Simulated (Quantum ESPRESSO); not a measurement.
# Bands by layer and vacuum level of the (100) face of wurtzite CdS (20-atom slab), part 4 of 6

Aim: the bands that angle-resolved photoemission would see on the (100) face of wurtzite CdS (20-atom slab), and the vacuum level. Spin–orbit coupling is left out of the bands unless a step names it.

Quantum ESPRESSO 7.5; DFT, PBEsol, plane waves, ultrasoft GBRV pseudopotentials, scalar-relativistic.

So far, gap on the k-mesh (eV): step 3 (self-consistent run) 1.09.

## Step 5: Projected DOS and spectra (continued)

Maxima picked by a test of local sharpness, so broad peaks and shoulders can be missing; peaks within 0.45 eV of a curve's cut are left out. Valence peaks, by row:

```
photon energy (eV)  binding energy (eV)  height (% of the maximum within 13 eV)  main shell  its share (%)
              21.2                 7.53                                     100       Cd 4d          88.11
              21.2                 3.93                                   34.55        S 3p          94.89
              21.2                 1.28                                    74.7        S 3p          95.28
              21.2               0.6299                                    54.3        S 3p          96.55
               100                11.98                                   20.62        S 3s          89.59
               100                 7.53                                     100       Cd 4d          95.15
               100                 3.88                                   14.91        S 3p          80.93
               100                 1.28                                   28.39        S 3p          92.61
               100               0.6299                                   23.23        S 3p          93.76
               900                11.98                                   8.134        S 3s          73.23
               900                 7.48                                     100       Cd 4d          99.36
               900                 1.28                                   4.784        S 3p          57.04
              1487                11.98                                   9.754        S 3s          76.47
              1487                 7.48                                     100       Cd 4d          99.39
              1487                 1.28                                    4.23        S 3p          48.32
              5950                11.98                                   28.93        S 3s          86.48
              5950                 7.48                                     100       Cd 4d          98.58
              5950                 3.93                                   9.341       Cd 5s          71.19
              5950                 1.33                                   5.184       Cd 4d           33.1
```

Shapes are the site's partial DOS without matrix elements, which overweights lines from ligand s bands. Intensity against emission energy less the core level's binding energy, zero at the valence-band maximum; read off at these points; values in % of the unpolarised maximum:

```
emission energy less the core level's binding energy (eV)  S K-beta  S K-beta, E along x  S K-beta, E along y  S K-beta, E along z  S L2,3
                                                   -12.50     0.510                0.499                0.538                0.492    31.5
                                                   -12.00     0.641                0.610                0.680                0.633    98.4
                                                   -11.50     0.721                0.664                0.759                0.740    49.1
                                                   -11.00     0.745                0.730                0.776                0.730    11.7
                                                   -10.50     0.845                0.863                0.873                0.799    3.96
                                                   -10.00      1.05                 1.09                 1.08                0.971    2.07
                                                    -9.50      1.41                 1.49                 1.46                 1.28    1.31
                                                    -9.00      2.13                 2.29                 2.22                 1.88   0.935
                                                    -8.50      4.02                 4.47                 4.19                 3.41   0.780
                                                    -8.00      10.1                 11.1                 10.7                 8.43    1.11
                                                    -7.50      14.8                 15.3                 15.8                 13.3    2.50
                                                    -7.00      8.88                 9.25                 9.11                 8.29    6.32
                                                    -6.50      5.07                 5.20                 5.20                 4.81    3.53
                                                    -6.00      4.23                 4.38                 4.37                 3.92   0.623
                                                    -5.50      5.19                 5.43                 5.43                 4.70   0.350
                                                    -5.00      8.65                 9.14                 9.26                 7.56   0.280
                                                    -4.50      21.0                 22.6                 22.7                 17.8   0.371
                                                    -4.00      43.5                 47.6                 46.3                 36.7    1.66
                                                    -3.50      41.2                 44.1                 41.8                 37.8    2.44
                                                    -3.00      40.0                 39.9                 40.8                 39.1    2.46
                                                    -2.50      53.0                 52.3                 53.4                 53.3    1.95
                                                    -2.00      71.2                 73.7                 65.3                 74.7    1.37
                                                    -1.50      93.9                 92.3                 98.0                 91.5    1.44
                                                    -1.35      99.1                 95.0                  108                 94.4    1.33
                                                    -1.25      99.8                 94.4                  110                 95.1    1.20
                                                    -1.00      92.8                 85.9                 98.0                 94.5   0.700
                                                    -0.65      77.3                 66.4                 69.8                 95.9   0.792
                                                    -0.50      68.4                 57.1                 57.6                 90.4   0.706
                                                     0.00      28.7                 27.6                 22.4                 36.0   0.110
                                                     0.50      10.8                 10.5                 9.19                 12.7  0.0692
                                                     1.00      5.77                 5.48                 5.19                 6.63  0.0588
```

Sums over each group's atoms; left-over states aren't shared out by site. Site centres, by row:

```
       group  element  shell  occupied states  centre of occupied part (eV)  centre up to the window's top (eV)
     layer 1       Cd     4d            9.951                        -7.551                              -7.521
     layer 1       Cd     5s           0.7761                        -4.628                            -0.04028
     layer 1       Cd     5p            1.028                         -4.91                               1.404
     layer 1        S     3s            1.628                        -10.59                              -8.781
     layer 1        S     3p            4.569                        -1.744                             -0.9286
     layer 2       Cd     4d            9.948                        -6.995                              -6.973
     layer 2       Cd     5s           0.7271                         -4.63                              0.6172
     layer 2       Cd     5p            1.191                        -4.677                              0.5351
     layer 2        S     3s              1.6                        -11.38                              -9.091
     layer 2        S     3p            4.518                        -2.524                              -1.533
     layer 3       Cd     4d            9.962                        -7.358                              -7.333
     layer 3       Cd     5s           0.7233                        -4.857                              0.4058
     layer 3       Cd     5p            1.168                        -4.943                              0.5758
     layer 3        S     3s             1.59                        -11.23                               -8.91
     layer 3        S     3p            4.523                        -2.379                              -1.426
      middle       Cd     4d             19.9                        -7.295                               -7.27
      middle       Cd     5s             1.44                        -4.961                              0.4771
      middle       Cd     5p            2.379                        -4.982                              0.4404
      middle        S     3s            3.175                         -11.3                              -8.942
      middle        S     3p            9.041                        -2.437                              -1.473
other layers       Cd     4d            49.76                        -7.285                              -7.259
other layers       Cd     5s            3.664                        -4.811                              0.3935
other layers       Cd     5p            5.783                        -4.897                              0.7024
other layers        S     3s            7.993                        -11.19                              -8.957
other layers        S     3p            22.65                        -2.329                              -1.396
```

Window up to 6.1 eV. Shell moments, by row:

```
element  shell  occupied states an atom  centre of occupied part (eV)  rms width of occupied part (eV)  centre up to the window's top (eV)  rms width up to the window's top (eV)
     Cd     4d                    9.952                        -7.292                            1.165                              -7.266                                  1.288
     Cd     5s                    0.733                        -4.808                            3.138                              0.3913                                  4.856
     Cd     5p                    1.155                        -4.897                            4.438                              0.7057                                  5.611
      S     3s                    1.599                        -11.17                            2.308                              -8.945                                  5.781
      S     3p                     4.53                        -2.316                            1.838                              -1.381                                  2.919
```

Table of broadened DOS, unweighted empty DOS by E, zero at the valence-band maximum; read off at these points:

```
E (eV)  broadened DOS, unweighted empty DOS (states/eV/cell)
 -0.95                                                     0
 -0.75                                                     0
 -0.55                                                     0
 -0.25                                                     0
 -0.05                                                     0
  0.05                                                     0
  0.15                                                3.1e-5
  0.35                                                7.5e-4
  0.65                                                0.0220
  0.85                                                0.0820
  1.05                                                 0.149
  1.25                                                 0.164
  1.55                                                 0.346
  1.75                                                 0.711
  1.95                                                  1.15
  2.15                                                  1.62
  2.45                                                  2.78
  2.65                                                  4.37
  2.85                                                  6.87
  3.05                                                  8.85
  3.35                                                  10.1
  3.55                                                  11.1
  3.75                                                  11.9
  3.95                                                  11.3
  4.25                                                  9.60
  4.45                                                  9.77
  4.65                                                  9.50
  4.85                                                  9.25
  5.15                                                  13.9
  5.35                                                  17.3
  5.45                                                  17.3
  5.55                                                  16.4
```

The spectra weight each projected shell by its atomic cross section (Dirac–Hartree–Slater) and angular factor, for linear light with the analyser at 0° from the polarisation. Broadening, on top of any smearing of the DOS itself: a Gaussian of 0.2 eV and a Lorentzian of 0.1 eV plus 0.03 times the binding energy (full widths). Each atom is damped by exp[−depth/(λ cos θ)], θ = 0° from the normal, λ from the universal curve. Curves are cut 10 eV under the photon energy, above any shell that the free atom's threshold puts out of reach, or at the lower edge of the window: 10.8 eV at 21.2 eV, 12.8 eV at 100 eV, 12.8 eV at 900 eV, 12.8 eV at 1486.7 eV and 12.8 eV at 5950 eV. Dipole terms alone, which is rough above 3 keV; no background, satellites or final-state effects.

How the area divides among the shells (%):

```
shell  21.2 eV  100 eV  900 eV  1486.7 eV  5950 eV
Cd 4d     36.7    55.8    88.5       88.0     71.3
Cd 5s      0.0     0.9     0.8        1.2      6.8
Cd 5p      1.7     0.1     0.4        0.6      1.9
 S 3s      0.0    11.5     5.3        6.6     18.0
 S 3p     61.6    31.7     5.0        3.7      2.1
```

Measured cost of this study's runs, whether or not they are used above (PBEsol, CdS, 20 atoms, k-mesh 6×4×1, cutoff 544.2 eV), all on 4 MPI ranks of Arm Neoverse V1, shared host:

| program | run | wall time |
| --- | --- | --- |
| Quantum ESPRESSO's pw.x | SCF | 10 min |
| Quantum ESPRESSO's projwfc.x | projections | 6.4 s |

Each time is that of one step. Some steps read the files of earlier runs, which need not all be listed here.

[end of part 4 of 6]

[Logs are printed without paths, hosts, clocks, repeated set-up lines and the standing remarks that a program may print on its own settings, such as how far it seeks lower states.]

[Hosts, paths, dates, database ids (printed as entryN), source tags and the programs' standing remarks are cut or masked in the printed files.]

[Maps of the electrostatic potential energy from the unnamed code leave out the sawtooth potential of an applied field or a dipole correction, so their vacuum need not be flat; work functions include it.]
